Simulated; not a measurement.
## Na_i (8-fold void) in NaCl (Fm-3m), charge +1

Wanted: the geometry of Na_i (8-fold void) at charge +1 in NaCl (Fm-3m), and the states that it brings. We take a cell of 54 host atoms with 1 Na put in.

Calculated with an electronic-structure code; plane-wave PAW DFT, PBEsol; relaxation and single points of a defect supercell at fixed charge in a uniform background.

## Step 1: Starting point

The cell holds 55 atoms: 28 Na and 27 Cl. Its edges and angles: a = 11.883 Å, b = 11.883 Å, c = 11.883 Å, α = 60.0°, β = 60.0°, γ = 60.0°. It derives from NaCl (space group Fm-3m). Nearest the centre at fractional (0.250, 0.250, 0.917): Na55 at 0.00 Å, Na25 at 2.43 Å, Cl2 at 2.43 Å, Na19 at 2.43 Å, Na7 at 2.43 Å, Cl12 at 2.43 Å, Cl24 at 2.43 Å, Na29 at 2.43 Å. The cell carries charge +1.

The host's dielectric constants go in as inputs: 2.56 for the electrons alone, 6.02 with the ions, from a response run on this crystal (DFPT, PBEsol) at that run's own cell.

The cell's shortest repeat is 11.9 Å.

## Step 2: Relaxation, PBEsol

Each atom starts 0.05 Å or so off its site in a random direction: a symmetric start keeps its symmetry, and would miss off-centre moves and Jahn–Teller distortions. Forces are taken at one point at (¼, ¼, ¼). The cell holds 1 electron fewer than the neutral one, with a uniform background that keeps it neutral on the whole.

qp1.relax/input.yaml

```yaml
crystal:
  lattice:
    - [0.0, 8.4028819, 8.4028819]
    - [8.4028819, 0.0, 8.4028819]
    - [8.4028819, 8.4028819, 0.0]
  atoms:
    - { symbol: Na, position: [0.0, 0.0, 0.0] }
    - { symbol: Cl, position: [0.16666667, 0.16666667, 0.16666667] }
    - { symbol: Na, position: [0.0, 0.0, 0.33333333] }
    - { symbol: Cl, position: [0.16666667, 0.16666667, 0.5] }
    - { symbol: Na, position: [0.0, 0.0, 0.66666667] }
    - { symbol: Cl, position: [0.16666667, 0.16666667, 0.83333333] }
    - { symbol: Na, position: [0.0, 0.33333333, 0.0] }
    - { symbol: Cl, position: [0.16666667, 0.5, 0.16666667] }
    - { symbol: Na, position: [0.0, 0.33333333, 0.33333333] }
    - { symbol: Cl, position: [0.16666667, 0.5, 0.5] }
    - { symbol: Na, position: [0.0, 0.33333333, 0.66666667] }
    - { symbol: Cl, position: [0.16666667, 0.5, 0.83333333] }
    - { symbol: Na, position: [0.0, 0.66666667, 0.0] }
    - { symbol: Cl, position: [0.16666667, 0.83333333, 0.16666667] }
    - { symbol: Na, position: [0.0, 0.66666667, 0.33333333] }
    - { symbol: Cl, position: [0.16666667, 0.83333333, 0.5] }
    - { symbol: Na, position: [0.0, 0.66666667, 0.66666667] }
    - { symbol: Cl, position: [0.16666667, 0.83333333, 0.83333333] }
    - { symbol: Na, position: [0.33333333, 0.0, 0.0] }
    - { symbol: Cl, position: [0.5, 0.16666667, 0.16666667] }
    - { symbol: Na, position: [0.33333333, 0.0, 0.33333333] }
    - { symbol: Cl, position: [0.5, 0.16666667, 0.5] }
    - { symbol: Na, position: [0.33333333, 0.0, 0.66666667] }
    - { symbol: Cl, position: [0.5, 0.16666667, 0.83333333] }
    - { symbol: Na, position: [0.33333333, 0.33333333, 0.0] }
    - { symbol: Cl, position: [0.5, 0.5, 0.16666667] }
    - { symbol: Na, position: [0.33333333, 0.33333333, 0.33333333] }
    - { symbol: Cl, position: [0.5, 0.5, 0.5] }
    - { symbol: Na, position: [0.33333333, 0.33333333, 0.66666667] }
    - { symbol: Cl, position: [0.5, 0.5, 0.83333333] }
    - { symbol: Na, position: [0.33333333, 0.66666667, 0.0] }
    - { symbol: Cl, position: [0.5, 0.83333333, 0.16666667] }
    - { symbol: Na, position: [0.33333333, 0.66666667, 0.33333333] }
    - { symbol: Cl, position: [0.5, 0.83333333, 0.5] }
    - { symbol: Na, position: [0.33333333, 0.66666667, 0.66666667] }
    - { symbol: Cl, position: [0.5, 0.83333333, 0.83333333] }
    - { symbol: Na, position: [0.66666667, 0.0, 0.0] }
    - { symbol: Cl, position: [0.83333333, 0.16666667, 0.16666667] }
    - { symbol: Na, position: [0.66666667, 0.0, 0.33333333] }
    - { symbol: Cl, position: [0.83333333, 0.16666667, 0.5] }
    - { symbol: Na, position: [0.66666667, 0.0, 0.66666667] }
    - { symbol: Cl, position: [0.83333333, 0.16666667, 0.83333333] }
    - { symbol: Na, position: [0.66666667, 0.33333333, 0.0] }
    - { symbol: Cl, position: [0.83333333, 0.5, 0.16666667] }
    - { symbol: Na, position: [0.66666667, 0.33333333, 0.33333333] }
    - { symbol: Cl, position: [0.83333333, 0.5, 0.5] }
    - { symbol: Na, position: [0.66666667, 0.33333333, 0.66666667] }
    - { symbol: Cl, position: [0.83333333, 0.5, 0.83333333] }
    - { symbol: Na, position: [0.66666667, 0.66666667, 0.0] }
    - { symbol: Cl, position: [0.83333333, 0.83333333, 0.16666667] }
    - { symbol: Na, position: [0.66666667, 0.66666667, 0.33333333] }
    - { symbol: Cl, position: [0.83333333, 0.83333333, 0.5] }
    - { symbol: Na, position: [0.66666667, 0.66666667, 0.66666667] }
    - { symbol: Cl, position: [0.83333333, 0.83333333, 0.83333333] }
    - { symbol: Na, position: [0.25, 0.25, 0.916667] }
  host:
    repeats: [3, 3, 3]
    atoms:
      - { symbol: Na, position: [0.0, 0.0, 0.0] }
      - { symbol: Cl, position: [0.5, 0.5, 0.5] }
total_charge: 1
basis:
  ecutwfc: 420
  xc_grid: 2
hamiltonian:
  xc: pbesol
  pseudopotentials: { kind: paw, paw: { folder: soft_1 }, xc_functional: pbe }
kpoints:
  mp_grid: { grid: [1, 1, 1], shift: [0.25, 0.25, 0.25] }
scf:
  occupations: { method: fixed }
  max_iter: 80
output:
  forces: true
  charged_corrections:
    epsilon: 2.56
    static_epsilon: 6.02
    defect_position: [0.25, 0.25, 0.916667]
relax:
  f_tol: 0.02
  max_steps: 80
  random_displacement: { amplitude: 0.05, seed: 8464 }
checkpoint:
  write: "../qp1.relax.run"
  compress: false
  write_wavefunctions: true
  write_every: 100000
```

Started as:

```console
$ dft run input.yaml --threads 4 --pin off --max-ram 7536MiB --backend cpu --events-out ev --progress --plain --runs-dir out
```

Numbers of over 12 decimals in the logs are rounded to 6 here.

The program printed:

```text
[... repeated set-up lines and file paths are left out, and long positions are rounded to six places ...]
Engine: dft, aarch64-unknown-linux-gnu
Pseudopotentials: kind: paw
Pseudopotential: Na, paw, valence charge 9, recommended cutoff 420 eV (normal), soft_1/Na.paw
Pseudopotential: Cl, paw, valence charge 7, recommended cutoff 420 eV (normal), soft_1/Cl.paw
Functional definition: PBEsol
  exchange = pbesol_x
  correlation = pbesol_c
Crystal: 55 atoms, lattice volume = 1186.628 Å³
Basis set: ecut = 420 eV, 23289 PW (Γ), exchange–correlation on 160×160×160 points (8 copies of the dense FFT grid, shifted against one another)
Bands: 275, of which v1, the nominal top of the filled ones, is band 220 counted from 1 (219 counted from 0)
Symmetry: 1 space group operations
k-points: 1
Non-local potential: Na, projectors of the file, l = 0: 3, l = 1: 2, l = 2: 1
Non-local potential: Cl, projectors of the file, l = 0: 2, l = 1: 2, l = 2: 1
PAW form: soft (Blöchl's): semilocal exchange-correlation on the pseudo side does not see the compensation charge
PAW frozen core: Na, regenerated for the run's functional, and the local potential with it (the file was generated under x = pbe(κ = 0.804, μ = 0.219515), c = pbe(β = 0.066725))
PAW frozen core: Cl, regenerated for the run's functional, and the local potential with it (the file was generated under x = pbe(κ = 0.804, μ = 0.219515), c = pbe(β = 0.066725))
PAW one-centre angular grid: Na, 110 points (default); XC on 64 Gauss nodes
PAW one-centre angular grid: Cl, 110 points (default); XC on 64 Gauss nodes
Initial density: superposition of atomic densities (chi_scale 0.1, normalization cell, long waves kept (reshape's long-wave potential 0.25 eV rms))
Initial wavefunctions: pseudopotential atomic-orbital guess
Functional: x = pbesol(κ = 0.804, μ = 0.123457), c = pbesol(β = 0.046)
SCF iter   1: F=—  HF=-70096.978324 eV  |F-HF|=—  |Δ(HF+E_count)|=         —  Δρ=7.88e-2  dr2=6.40e1  ethr=3.10e-3  ⟨swp⟩=5.0  Hψ=797  notcnv=0  defer=53
preconditioner: auto → Resta (q_TF=auto, 2.312 Å⁻¹)  ε∞=2.9  [insulator: Δε(μ)=3.569 eV  Ē_g=11.361 eV  n_scr=258 (ndim 8)  ℏωp=15.8 eV  f_vac=0.000  ε∞_Penn≈2.9]
SCF iter   2: F=—  HF=-70070.091103 eV  |F-HF|=—  |Δ(HF+E_count)|=    2.69e1  Δρ=2.49e-2  dr2=9.22e0  ethr=3.10e-3  ⟨swp⟩=3.0  Hψ=526  notcnv=0  defer=52
SCF iter   3: F=—  HF=-70066.402938 eV  |F-HF|=—  |Δ(HF+E_count)|=    3.69e0  Δρ=7.77e-3  dr2=9.78e-1  ethr=2.10e-3  ⟨swp⟩=3.0  Hψ=490  notcnv=0  defer=53
SCF iter   4: F=—  HF=-70066.125389 eV  |F-HF|=—  |Δ(HF+E_count)|=   2.78e-1  Δρ=1.21e-3  dr2=2.28e-2  ethr=2.22e-4  ⟨swp⟩=4.0  Hψ=427  notcnv=0  defer=53
SCF iter   5: F=—  HF=-70066.136976 eV  |F-HF|=—  |Δ(HF+E_count)|=   1.16e-2  Δρ=5.77e-4  dr2=2.37e-3  ethr=5.19e-6  ⟨swp⟩=2.0  Hψ=448  notcnv=0  defer=53
SCF iter   6: F=—  HF=-70066.138997 eV  |F-HF|=—  |Δ(HF+E_count)|=   2.02e-3  Δρ=9.06e-5  dr2=9.66e-5  ethr=5.38e-7  ⟨swp⟩=2.0  Hψ=497  notcnv=0  defer=53
SCF iter   7: F=—  HF=-70066.139139 eV  |F-HF|=—  |Δ(HF+E_count)|=   1.42e-4  Δρ=3.18e-5  dr2=1.39e-5  ethr=2.27e-9  ⟨swp⟩=5.0  Hψ=988  notcnv=0
SCF iter   8: F=-70066.139145 eV  HF=-70066.139144 eV  |F-HF|=3.05e-7  |Δ(HF+E_count)|=   5.14e-6  Δρ=8.06e-6  dr2=4.89e-7  ethr=2.27e-9  ⟨swp⟩=4.0  Hψ=827  notcnv=0
SCF 1 converged in 8 iterations: F = -70066.139145 eV  dr2 = 4.89e-7
  greatest PAW one-centre occupation: 0.999 electrons in one spin orbital (limit 2), on the Na atom at site 54 (counted from 0), in its partial waves of l = 0
relax step   1: F+E_penalty+E_count = -70066.13914473 eV  Δ(F+E_penalty+E_count) = +0.000e0 eV  max|allowed force component| = 8.869e-1 eV/Å  Δτ_max = 0.0000 Å  (8 SCF iters, dr2 threshold 1.00e-5 eV, accepted)
[... the SCF cycles and remarks between the steps are left out from here to the last step ...]
relax step   2: F+E_penalty+E_count = -70066.95588191 eV  Δ(F+E_penalty+E_count) = -8.167e-1 eV  max|allowed force component| = 4.564e-1 eV/Å  Δτ_max = 0.1458 Å  (5 SCF iters, dr2 threshold 4.92e-5 eV, accepted)
relax step   3: F+E_penalty+E_count = -70067.37269602 eV  Δ(F+E_penalty+E_count) = -4.168e-1 eV  max|allowed force component| = 1.158e-1 eV/Å  Δτ_max = 0.2000 Å  (6 SCF iters, dr2 threshold 1.30e-5 eV, accepted)
relax step   4: F+E_penalty+E_count = -70067.40300829 eV  Δ(F+E_penalty+E_count) = -3.031e-2 eV  max|allowed force component| = 2.548e-2 eV/Å  Δτ_max = 0.0947 Å  (6 SCF iters, dr2 threshold 8.64e-7 eV, accepted)
SCF iter   1: F=—  HF=-70067.404903 eV  |F-HF|=—  |Δ(HF+E_count)|=         —  Δρ=6.60e-4  dr2=3.60e-3  ethr=9.70e-6  ⟨swp⟩=5.0  Hψ=593  notcnv=0  defer=53
SCF iter   2: F=—  HF=-70067.403596 eV  |F-HF|=—  |Δ(HF+E_count)|=   1.31e-3  Δρ=3.27e-4  dr2=7.91e-4  ethr=8.18e-7  ⟨swp⟩=2.0  Hψ=485  notcnv=0  defer=53
SCF iter   3: F=—  HF=-70067.403243 eV  |F-HF|=—  |Δ(HF+E_count)|=   3.53e-4  Δρ=2.52e-5  dr2=7.59e-6  ethr=1.80e-7  ⟨swp⟩=2.0  Hψ=450  notcnv=0  defer=53
SCF iter   4: F=—  HF=-70067.404093 eV  |F-HF|=—  |Δ(HF+E_count)|=   8.50e-4  Δρ=6.28e-6  dr2=4.17e-7  ethr=1.72e-9  ⟨swp⟩=2.0  Hψ=449  notcnv=0  defer=46
SCF iter   5: F=-70067.404093 eV  HF=-70067.404093 eV  |F-HF|=5.25e-9  |Δ(HF+E_count)|=   1.57e-7  Δρ=1.51e-6  dr2=2.75e-8  ethr=2.27e-11  ⟨swp⟩=5.0  Hψ=927  notcnv=0
SCF 5 converged in 5 iterations: F = -70067.404093 eV  dr2 = 2.75e-8
relax step   5: F+E_penalty+E_count = -70067.40409320 eV  Δ(F+E_penalty+E_count) = -1.085e-3 eV  max|allowed force component| = 1.688e-2 eV/Å  Δτ_max = 0.0146 Å  (5 SCF iters, accepted)
NSCF: frozen V_eff on 1 k-points
the band table was solved once a step of the walk had ended and its energy, with any forces and stress, was formed, with the checks that follow a solve (1306 applications of the Hamiltonian). They found nothing against the state; [...]
SCF converged after 5 iterations
Free energy (F): -70067.404093 eV
Harris-Foulkes:  -70067.404093 eV  (|F-HF|=5.25e-9)
Internal energy: -70067.404093 eV  (E = F + TS)
E sigma→0 (E₀):  -70067.404093 eV
Fermi energy:    1.276959 eV
--- Per-component energies (eV) ---
  E_band       = -6431.863066
  E_kinetic    = 7315.500222
  E_local      = -46401.786797  (includes V_loc(G=0)·N_el)
  E_nonlocal   = 8659.477564
  E_hartree    = 15643.618856
  E_xc         = -3906.999576
  E_vxc        = -4471.604441  (∫ρ·V_xc dr)
  E_paw        = -25263.200343  (= ΣΔE_a)
  E_vpaw       = -2820.690509  (= ΣTr[D̂ρ^β])
  E_aug_tail   = 0.003618  (compensation charges beyond the density's cutoff)
  E_ewald      = -26117.666733
  E_core_change = 3.649096  (= ΣΔE_core)
  E_smearing   = -0.000000  (= −TS)
  E_closure    = -0.000000  (closes the sum)
  E_deformation_potential = 10.403806  (in the stress; not in F)
  Σ components = -70067.404093   (vs F -70067.404093, Δ=0.00e0)
--- Forces (eV/Å), atoms counted from 1 ---
  atom   1  Na     0.00013264    -0.00009204    -0.00066010
  atom   2  Cl    -0.01479453    -0.01451590     0.01469019
  [... 3 atoms left out ...]
  atom   6  Cl     0.01651137     0.01687722     0.01643695
  atom   7  Na    -0.00200013     0.00169439     0.00218605
  [... 4 atoms left out ...]
  atom  12  Cl    -0.01057924     0.01066183    -0.01066467
  [... 6 atoms left out ...]
  atom  19  Na     0.00084461    -0.00153222     0.00099376
  atom  20  Cl     0.00068565     0.00082874     0.00066413
  [... 3 atoms left out ...]
  atom  24  Cl     0.01343747    -0.01309887    -0.01335627
  atom  25  Na    -0.00192191    -0.00241062    -0.00208058
  [... 3 atoms left out ...]
  atom  29  Na     0.00209643     0.00174025    -0.00211742
  [... 25 atoms left out ...]
  atom  55  Na    -0.00237888     0.00133845    -0.00406471
  max |Σ_I F_I| component: 1.14e-5 eV/Å
--- Charged-cell corrections in eV (Makov–Payne, q = +1.000 e, ε = 6.020) ---
  F (periodic)     = -70067.404093  (uncorrected; the corrections below are reported, never added to it)
  E_corr1          = +0.326282  (monopole, q²α_M/2εL)
  F Makov-Payne    = -70067.077811  (F + E_corr1; no measured alignment; for a localised charge, not one spread in a band: unchecked)
  no potential alignment in this run, which stands beside a crystal: run the host's input off dft write-host-input, and read the two finished runs by dft place-levels (neither reads a slab, a wire or a sheet, whose cell leaves a vacuum)
--- Band table (eV) ---
  k-point 0: bands = ["-48.0400", "-47.6996", "-47.6995", "-47.6992", [... 267 left out ...] "11.1422", "11.1423", "11.1665", "11.2654"]
--- Relaxed structure (5 steps of the walk, 5 accepted, 0 SCFs on fresh bases) ---
  F+E_penalty+E_count = -70067.40409320 eV   max|allowed force component| = 1.688e-2 eV/Å
  atoms:
    - { symbol: Na, position: [-0.003039, -0.003692, 0.001697] }
    - { symbol: Cl, position: [0.164201, 0.163567, 0.174341] }
    [... 3 atoms left out ...]
    - { symbol: Cl, position: [0.164030, 0.163449, 0.830837] }
    - { symbol: Na, position: [-0.043904, 0.347353, 0.014804] }
    [... 4 atoms left out ...]
    - { symbol: Cl, position: [0.164253, 0.506820, 0.831005] }
    [... 6 atoms left out ...]
    - { symbol: Na, position: [0.347992, -0.044407, 0.014776] }
    - { symbol: Cl, position: [0.503211, 0.162461, 0.169986] }
    [... 3 atoms left out ...]
    - { symbol: Cl, position: [0.507478, 0.163595, 0.831008] }
    - { symbol: Na, position: [0.348037, 0.347353, 0.014785] }
    [... 3 atoms left out ...]
    - { symbol: Na, position: [0.348025, 0.347379, 0.622893] }
    [... 25 atoms left out ...]
    - { symbol: Na, position: [0.249939, 0.249410, 0.916759] }
```

It took 51 s on 4 threads of Arm Neoverse V2, shared host; peak memory 2 GiB.

The steps of the relaxation:

```
step  energy less that of the first step (eV)  largest force component (eV/Å)
   1                                   0.0000                          0.8869
   2                                  -0.8167                          0.4564
   3                                  -1.2336                          0.1158
   4                                  -1.2639                          0.0255
   5                                  -1.2649                          0.0169
```

The atoms that moved most (Å, from the sites as typed, ahead of the random displacement, the mean shift of all atoms taken out):

```
atom      dx      dy      dz  length
 Na7   0.246  -0.246  -0.246   0.426
Na25   0.246   0.246   0.246   0.426
Na29  -0.246  -0.246   0.246   0.426
Na19  -0.245   0.246  -0.245   0.425
 Cl6  -0.044  -0.045  -0.044   0.077
 Cl2   0.042   0.042  -0.042   0.073
Cl24  -0.042   0.042   0.042   0.072
Cl12   0.042  -0.041   0.042   0.072
```

The largest force component ends at 0.0169 eV/Å, within the tolerance of 0.02 eV/Å. The energy fell by 1.26 eV, counted from the randomly displaced start.

Neighbours of Na55 at the end:

```
atom  distance (Å)
Cl12         2.498
Cl24         2.499
 Cl2         2.499
 Cl6         2.501
Na19         2.851
 Na7         2.851
Na29         2.851
Na25         2.853
```

[end of part 1 of 2]

[Logs are printed without paths, hosts, clocks, repeated set-up lines and the standing remarks that a program may print on its own settings, such as how far it seeks lower states.]

[Hosts, paths, dates, database ids (printed as entryN), source tags and the programs' standing remarks are cut or masked in the printed files.]

[A defect's name tells the site on which it was built; relaxed atoms can leave that site.]

[For some hosts the program warned that the k-mesh of the response run may be too coarse for force constants and the static dielectric constant; such warnings are not shown here.]
